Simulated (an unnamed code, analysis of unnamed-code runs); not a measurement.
# Moving an added electron between Fe sites in K2FeF5 (C2/m), part 2 of 3

Question: does an added electron stay on the Fe atom where it is started in K2FeF5 (C2/m), and if so, how high is the barrier for a hop to another Fe site nearby? Model: a cell of 64 host atoms.

unnamed code; plane-wave PAW DFT, PBEsol+U; relaxation of all atoms of a supercell at fixed charge in a uniform background; PAW set soft_1.

So far. Step 2 (The cell without the carrier): The largest displacement from an ideal site is 0.017 Å.

## Step 3: The electron on the first site

The nearest neighbour or neighbours of the site start displaced and the site's starting moment is changed by the carrier's spin, since a carrier doesn't trap itself in the undistorted lattice.

A.relax/input.yaml reads:

```yaml
crystal:
  lattice:
    - [-3.43788964, 5.74881724, 6.4367545]
    - [9.56317507, 0.0, 6.44174617]
    - [13.00106471, 5.74881724, 0.00499167]
  atoms:
    - { symbol: K, position: [0.363304, 0.890538, 0.138233] }
    - { symbol: K, position: [0.363599, 0.890818, 0.638017] }
    - { symbol: K, position: [0.862809, 0.391822, 0.137163] }
    - { symbol: K, position: [0.862926, 0.391051, 0.637766] }
    - { symbol: K, position: [0.13687, 0.60692, 0.363753] }
    - { symbol: K, position: [0.137593, 0.607131, 0.864012] }
    - { symbol: K, position: [0.637046, 0.10702, 0.363731] }
    - { symbol: K, position: [0.63722, 0.107187, 0.863651] }
    - { symbol: K, position: [0.198304, 0.03152, 0.301767] }
    - { symbol: K, position: [0.198107, 0.0308, 0.802251] }
    - { symbol: K, position: [0.698586, 0.530789, 0.302514] }
    - { symbol: K, position: [0.698798, 0.530865, 0.802458] }
    - { symbol: K, position: [0.301796, 0.467165, 0.199373] }
    - { symbol: K, position: [0.301846, 0.468455, 0.698269] }
    - { symbol: K, position: [0.802144, 0.967737, 0.199199] }
    - { symbol: K, position: [0.801342, 0.967595, 0.69919] }
    - { symbol: Fe, position: [0.455155, 0.267031, 0.045068], spin: 5.0 }
    - { symbol: Fe, position: [0.45532, 0.266343, 0.545704], spin: 4.0 }
    - { symbol: Fe, position: [0.955628, 0.766535, 0.045845], spin: 5.0 }
    - { symbol: Fe, position: [0.954996, 0.767053, 0.545365], spin: 5.0 }
    - { symbol: Fe, position: [0.045042, 0.231362, 0.456037], spin: 5.0 }
    - { symbol: Fe, position: [0.044702, 0.232437, 0.955344], spin: 5.0 }
    - { symbol: Fe, position: [0.544708, 0.732144, 0.455674], spin: 5.0 }
    - { symbol: Fe, position: [0.545279, 0.731684, 0.956165], spin: 5.0 }
    - { symbol: F, position: [0.000844, 0.499002, 0.251107] }
    - { symbol: F, position: [-0.001752, 0.499936, 0.749872] }
    - { symbol: F, position: [0.498994, -0.000319, 0.250101] }
    - { symbol: F, position: [0.504187, -0.017243, 0.763167] }
    - { symbol: F, position: [0.24917, 0.251556, -0.000803] }
    - { symbol: F, position: [0.238057, 0.247232, 0.499002] }
    - { symbol: F, position: [0.750654, 0.748463, 0.001681] }
    - { symbol: F, position: [0.749408, 0.751021, 0.499476] }
    - { symbol: F, position: [0.363788, 0.308447, 0.135914] }
    - { symbol: F, position: [0.358664, 0.308854, 0.643379] }
    - { symbol: F, position: [0.86456, 0.80728, 0.137303] }
    - { symbol: F, position: [0.863504, 0.807964, 0.636542] }
    - { symbol: F, position: [0.136942, 0.190888, 0.36472] }
    - { symbol: F, position: [0.136096, 0.191748, 0.86406] }
    - { symbol: F, position: [0.635945, 0.691119, 0.364535] }
    - { symbol: F, position: [0.637045, 0.690001, 0.865562] }
    - { symbol: F, position: [0.017338, 0.67234, 0.482986] }
    - { symbol: F, position: [0.01808, 0.671741, 0.98364] }
    - { symbol: F, position: [0.521452, 0.16585, 0.479524] }
    - { symbol: F, position: [0.516915, 0.172448, 0.982638] }
    - { symbol: F, position: [0.4829, 0.826417, 0.018411] }
    - { symbol: F, position: [0.482358, 0.826632, 0.51812] }
    - { symbol: F, position: [0.981734, 0.32666, 0.017905] }
    - { symbol: F, position: [0.982404, 0.325794, 0.518546] }
    - { symbol: F, position: [0.151761, 0.771656, 0.091216] }
    - { symbol: F, position: [0.151174, 0.771359, 0.591526] }
    - { symbol: F, position: [0.651392, 0.271059, 0.091345] }
    - { symbol: F, position: [0.663775, 0.272315, 0.593804] }
    - { symbol: F, position: [0.406678, 0.528576, 0.337082] }
    - { symbol: F, position: [0.410264, 0.513747, 0.848922] }
    - { symbol: F, position: [0.909834, 0.013734, 0.34925] }
    - { symbol: F, position: [0.909978, 0.013116, 0.84963] }
    - { symbol: F, position: [0.348432, 0.727049, 0.410305] }
    - { symbol: F, position: [0.349043, 0.727287, 0.910103] }
    - { symbol: F, position: [0.848988, 0.226541, 0.410282] }
    - { symbol: F, position: [0.848663, 0.226977, 0.909908] }
    - { symbol: F, position: [0.090714, 0.985795, 0.151437] }
    - { symbol: F, position: [0.090357, 0.984586, 0.652048] }
    - { symbol: F, position: [0.590486, 0.484993, 0.152255] }
    - { symbol: F, position: [0.590432, 0.485529, 0.651854] }
total_charge: -1
basis:
  ecutwfc: 420
  xc_grid: 2
hamiltonian:
  xc: pbesol
  hubbard:
    sites: [{ species: Fe, l: d, u_eff: 4.0 }]
    projectors: ortho-atomic
  pseudopotentials: { kind: paw, paw: { folder: soft_1 }, xc_functional: pbe }
kpoints:
  mp_grid: { grid: [1, 1, 1] }
magnetization:
  spin_polarized: true
  initial_magnetization: 39
  spin_locking: { lock_magnetization: hard }
scf:
  occupations: { method: fermi_dirac, width: 0.01 }
  max_iter: 120
  lower_state_search: "off"
output:
  forces: true
relax:
  f_tol: 0.015
  max_steps: 70
  escape_saddle: false
checkpoint:
  write: "../A.relax.run"
  compress: false
  write_wavefunctions: true
  write_every: 100000
```

Started as:

```
> dft run input.yaml --threads 8 --pin off --max-ram 17899MiB --backend cpu --events-out ev --progress --plain --runs-dir out
```

Numbers of over 12 decimals in the logs are rounded to 6 here.

Log:

```text
[...]
Crystal: 64 atoms, lattice volume = 962.373 Å³
Basis set: ecut = 420 eV, 18853 PW (Γ), exchange–correlation on 128×160×192 points (8 copies of the dense FFT grid, shifted against one another)
Bands: 360, of which v1, the nominal top of the filled ones, is band 277 counted from 1 (276 counted from 0)
Symmetry: 1 space group operations
[...]
k-points: 1
[...]
Starting moments: Σ|m| = 39 μB on 8 of 64 sites
[...]
SCF iter   1: F=—  HF=-91995.051732 eV  |F-HF|=—  |Δ(HF+E_count)|=         —  Δρ=2.81e-1 (↑7.16e-2 ↓2.81e-1)  dr2=1.07e3  dr2_m=1.18e2  M=39.000 μB ∫|m|=39.014 μB  β_m=0.30  ethr=3.10e-3  ⟨swp⟩=6.0  Hψ=2758  notcnv=0  defer=86
[...]
SCF iter  98: F=-91899.288551 eV  HF=-91899.288553 eV  |F-HF|=2.30e-6  |Δ(HF+E_count)|=   2.57e-6  Δρ=1.51e-5 (↑9.26e-6 ↓1.51e-5)  dr2=4.20e-6  dr2_m=3.24e-7  M=39.000 μB ∫|m|=39.137 μB  ethr=1.02e-9  ⟨swp⟩=2.0  Hψ=2584  notcnv=0
SCF 1 converged in 98 iterations: F = -91899.288551 eV  dr2 = 4.20e-6
[...]
relax step   1: F+E_penalty+E_count = -91899.28855111 eV  Δ(F+E_penalty+E_count) = +0.000e0 eV  max|allowed force component| = 5.816e-1 eV/Å  Δτ_max = 0.0000 Å  (98 SCF iters, dr2 threshold 5.63e-6 eV, accepted)
[...]
relax step   2: F+E_penalty+E_count = -91899.45230380 eV  Δ(F+E_penalty+E_count) = -1.638e-1 eV  max|allowed force component| = 2.214e-1 eV/Å  Δτ_max = 0.1836 Å  (9 SCF iters, dr2 threshold 2.11e-5 eV, accepted)
relax step   3: F+E_penalty+E_count = -91899.50297321 eV  Δ(F+E_penalty+E_count) = -5.067e-2 eV  max|allowed force component| = 1.017e-1 eV/Å  Δτ_max = 0.0555 Å  (13 SCF iters, dr2 threshold 3.06e-6 eV, accepted)
relax step   4: F+E_penalty+E_count = -91899.50972040 eV  Δ(F+E_penalty+E_count) = -6.747e-3 eV  max|allowed force component| = 5.476e-2 eV/Å  Δτ_max = 0.0115 Å  (7 SCF iters, dr2 threshold 1.50e-6 eV, accepted)
relax step   5: F+E_penalty+E_count = -91899.51215637 eV  Δ(F+E_penalty+E_count) = -2.436e-3 eV  max|allowed force component| = 2.144e-2 eV/Å  Δτ_max = 0.0116 Å  (8 SCF iters, dr2 threshold 6.33e-7 eV, accepted)
SCF iter   1: F=—  HF=-91899.511954 eV  |F-HF|=—  |Δ(HF+E_count)|=         —  Δρ=4.87e-4 (↑2.60e-4 ↓4.87e-4)  dr2=2.47e-3  dr2_m=2.44e-4  M=39.000 μB ∫|m|=39.139 μB  β_m=0.30  ethr=5.24e-6  ⟨swp⟩=4.5  Hψ=1775  notcnv=0  defer=121
[...]
SCF iter  13: F=-91899.512952 eV  HF=-91899.512952 eV  |F-HF|=5.53e-8  |Δ(HF+E_count)|=   6.13e-8  Δρ=2.29e-6 (↑9.90e-7 ↓2.29e-6)  dr2=8.01e-8  dr2_m=5.82e-9  M=39.000 μB ∫|m|=39.139 μB  ethr=1.81e-11  ⟨swp⟩=3.5  Hψ=1833  notcnv=0
SCF 6 converged in 13 iterations: F = -91899.512952 eV  dr2 = 8.01e-8
relax step   6: F+E_penalty+E_count = -91899.51295218 eV  Δ(F+E_penalty+E_count) = -7.958e-4 eV  max|allowed force component| = 1.204e-2 eV/Å  Δτ_max = 0.0108 Å  (13 SCF iters, accepted)
NSCF: frozen V_eff on 1 k-points
[...]
SCF converged after 13 iterations
Stability checked in part: among states of this total moment the steps that led to this state did not find it unstable. No probe was made; neither looks for a lower state of another moment (fixed_total_moment; see scf.lower_state_search)
Magnetization: 39.0000 μB (296.0000 up, 257.0000 down)
Absolute magnetization: 39.1386 μB (∫|ρ↑−ρ↓|, with the PAW one-centre terms)
[...]
Per-site moments (μB) at R_I (Å): [(0.0020648, 1.065927), (0.00160805, 1.086154), (0.00187259, 1.080751), [... 61 left out ...]
Free energy (F): -91899.512952 eV
[...]
Internal energy: -91899.512952 eV  (E = F + TS)
E sigma→0 (E₀):  -91899.512952 eV
Entropy (-TS):   -0.000001 eV (-0.000 meV/atom)
Fermi energy:    5.509768 (↑ 6.399325, ↓ 5.509768) eV
[...]
--- Forces (eV/Å), atoms counted from 1 ---
  atom   1  K      0.00208073    -0.00010320     0.00171960
  atom   2  K      0.00195325     0.00007909    -0.00452183
  [... 8 atoms left out ...]
  atom  11  K      0.00084869    -0.00013173    -0.00217409
  [... 2 atoms left out ...]
  atom  14  K     -0.00182347    -0.00014792    -0.00112168
  [... 3 atoms left out ...]
  atom  18  Fe     0.00613246     0.00025017     0.00305454
  [... 4 atoms left out ...]
  atom  23  Fe    -0.00343083    -0.00007846    -0.00111232
  [... 10 atoms left out ...]
  atom  34  F      0.00343484    -0.00078119    -0.00320983
  [... 4 atoms left out ...]
  atom  39  F      0.00049320     0.00015070     0.00371467
  [... 12 atoms left out ...]
  atom  52  F     -0.00051278    -0.00429587    -0.00265698
  atom  53  F      0.00046388     0.00437658    -0.00234521
  [... 3 atoms left out ...]
  atom  57  F      0.00215833    -0.00058749    -0.00178828
  [... 6 atoms left out ...]
  atom  64  F      0.00169255     0.00034845    -0.00151437
  max |Σ_I F_I| component: 1.13e-5 eV/Å
--- Band table (eV) ---
[...]
Occupation matrices written to <dir>
--- Relaxed structure (6 steps of the walk, 6 accepted, 0 SCFs on fresh bases) ---
  F+E_penalty+E_count = -91899.51295218 eV   max|allowed force component| = 1.204e-2 eV/Å
  atoms:
    - { symbol: K, position: [0.362306, 0.884935, 0.140130] }
    - { symbol: K, position: [0.367542, 0.904891, 0.633376] }
    [... 8 atoms left out ...]
    - { symbol: K, position: [0.688919, 0.519960, 0.311837] }
    [... 2 atoms left out ...]
    - { symbol: K, position: [0.301371, 0.465595, 0.699672] }
    [... 3 atoms left out ...]
    - { symbol: Fe, position: [0.456711, 0.270749, 0.544371] }
    [... 4 atoms left out ...]
    - { symbol: Fe, position: [0.544324, 0.733667, 0.455999] }
    [... 10 atoms left out ...]
    - { symbol: F, position: [0.356997, 0.302750, 0.644778] }
    [... 4 atoms left out ...]
    - { symbol: F, position: [0.636430, 0.695786, 0.363662] }
    [... 12 atoms left out ...]
    - { symbol: F, position: [0.666384, 0.274522, 0.594412] }
    - { symbol: F, position: [0.406200, 0.534111, 0.334522] }
    [... 3 atoms left out ...]
    - { symbol: F, position: [0.347836, 0.728831, 0.411838] }
    [... 6 atoms left out ...]
    - { symbol: F, position: [0.589752, 0.488350, 0.652682] }
```

Wall time 2 min (8 threads of Arm Neoverse V2, shared host); peak memory 2.2 GiB.

Step by step:

```
step  energy less that of the first step (eV)  largest force component (eV/Å)
   1                                   0.0000                          0.5816
   2                                  -0.1638                          0.2214
   3                                  -0.2144                          0.1017
   4                                  -0.2212                          0.0548
   5                                  -0.2236                          0.0214
   6                                  -0.2244                          0.0120
```

The atoms that moved most (Å):

```csv
atom,dx,dy,dz,length
K11,0.051,-0.002,-0.132,0.141
K2,0.061,-0.004,0.116,0.131
K5,-0.066,0.096,-0.034,0.121
K8,-0.064,-0.093,-0.037,0.119
K16,0.055,-0.075,0.021,0.096
K13,0.057,0.074,0.020,0.096
F37,-0.030,-0.055,-0.042,0.075
F40,-0.032,0.049,-0.037,0.069
```

The moves above count from the input, in which the site's nearest neighbours were already displaced; the distances below compare with the cell without the carrier.

Distances from Fe18 without and with the electron:

```csv
atom,without (Å),with (Å)
F53,1.90,2.03
F52,1.90,2.03
F34,1.92,2.00
F43,1.94,2.03
F30,2.03,2.15
F28,2.03,2.15
```

The largest changes of the moments are -0.52 μB on Fe18, -0.08 μB on F53 and -0.08 μB on F52. The largest part sits on the chosen site.

## Step 4: The electron on the second site

The same start is made on the second site, to get the end of the hop.

B.relax/input.yaml reads:

```yaml
crystal:
  lattice:
    - [-3.43788964, 5.74881724, 6.4367545]
    - [9.56317507, 0.0, 6.44174617]
    - [13.00106471, 5.74881724, 0.00499167]
  atoms:
    - { symbol: K, position: [0.363304, 0.890538, 0.138233] }
    - { symbol: K, position: [0.363599, 0.890818, 0.638017] }
[... 31 atom lines left out ...]
    - { symbol: F, position: [0.364405, 0.306383, 0.637639] }
[... 4 atom lines left out ...]
    - { symbol: F, position: [0.641685, 0.688647, 0.358795] }
[... 12 atom lines left out ...]
    - { symbol: F, position: [0.65136, 0.271993, 0.590912] }
    - { symbol: F, position: [0.409571, 0.512946, 0.349498] }
[... 3 atom lines left out ...]
    - { symbol: F, position: [0.336017, 0.726727, 0.407412] }
[... 6 atom lines left out ...]
    - { symbol: F, position: [0.593324, 0.469899, 0.664269] }
total_charge: -1
basis:
  ecutwfc: 420
  xc_grid: 2
hamiltonian:
  xc: pbesol
  hubbard:
    sites: [{ species: Fe, l: d, u_eff: 4.0 }]
    projectors: ortho-atomic
  pseudopotentials: { kind: paw, paw: { folder: soft_1 }, xc_functional: pbe }
kpoints:
  mp_grid: { grid: [1, 1, 1] }
magnetization:
  spin_polarized: true
  initial_magnetization: 39
  spin_locking: { lock_magnetization: hard }
scf:
  occupations: { method: fermi_dirac, width: 0.01 }
  max_iter: 120
  lower_state_search: "off"
output:
  forces: true
relax:
  f_tol: 0.015
  max_steps: 70
  escape_saddle: false
checkpoint:
  write: "../B.relax.run"
  compress: false
  write_wavefunctions: true
  write_every: 100000
```

Log:

```text
[...]
Crystal: 64 atoms, lattice volume = 962.373 Å³
Basis set: ecut = 420 eV, 18853 PW (Γ), exchange–correlation on 128×160×192 points (8 copies of the dense FFT grid, shifted against one another)
Bands: 360, of which v1, the nominal top of the filled ones, is band 277 counted from 1 (276 counted from 0)
Symmetry: 1 space group operations
[...]
k-points: 1
[...]
Starting moments: Σ|m| = 39 μB on 8 of 64 sites
[...]
SCF iter   1: F=—  HF=-91995.053050 eV  |F-HF|=—  |Δ(HF+E_count)|=         —  Δρ=2.81e-1 (↑7.16e-2 ↓2.81e-1)  dr2=1.07e3  dr2_m=1.18e2  M=39.000 μB ∫|m|=39.014 μB  β_m=0.30  ethr=3.10e-3  ⟨swp⟩=6.0  Hψ=2758  notcnv=0  defer=86
[...]
F+E_penalty+E_count = -91899.51293614 eV   max|allowed force component| = 1.223e-2 eV/Å
  atoms:
    - { symbol: K, position: [0.370768, 0.889278, 0.146262] }
    - { symbol: K, position: [0.361633, 0.887788, 0.639203] }
[...]
- { symbol: K, position: [0.699001, 0.532857, 0.301793] }
[...]
- { symbol: K, position: [0.311452, 0.478474, 0.689636] }
[...]
- { symbol: Fe, position: [0.455843, 0.264980, 0.545265] }
[...]
- { symbol: Fe, position: [0.543468, 0.727868, 0.456937] }
[...]
- { symbol: F, position: [0.363937, 0.302620, 0.637823] }
    [... 4 atoms left out ...]
    - { symbol: F, position: [0.643453, 0.695587, 0.356798] }
    [... 12 atoms left out ...]
    - { symbol: F, position: [0.652402, 0.269451, 0.589647] }
    - { symbol: F, position: [0.410640, 0.510362, 0.348666] }
    [... 3 atoms left out ...]
    - { symbol: F, position: [0.333796, 0.723877, 0.407123] }
    [... 6 atoms left out ...]
    - { symbol: F, position: [0.594205, 0.464464, 0.666789] }
[key lines of the parts left out:]
SCF converged after 13 iterations
Magnetization: 39.0000 μB (296.0000 up, 257.0000 down)
Free energy (F): -91899.512936 eV
Fermi energy:    5.509650 (↑ 6.399281, ↓ 5.509650) eV
```

Elapsed: 98 s, on 8 threads; peak memory 2.2 GiB; 12 min of CPU time.

Distances from Fe23 without and with the electron:

| atom | without (Å) | with (Å) |
| --- | --- | --- |
| F64 | 1.90 | 2.03 |
| F57 | 1.90 | 2.03 |
| F39 | 1.92 | 2.00 |
| F46 | 1.94 | 2.03 |
| F32 | 2.03 | 2.15 |
| F27 | 2.03 | 2.15 |

The largest changes of the moments are -0.52 μB on Fe23, -0.08 μB on F64 and -0.08 μB on F57. The largest part sits on the chosen site.

[end of part 2 of 3]

[Logs are printed without paths, hosts, clocks, repeated set-up lines and the standing remarks that a program may print on its own settings, such as how far it seeks lower states.]

[Hosts, paths, dates, database ids (printed as entryN), source tags and the programs' standing remarks are cut or masked in the printed files.]
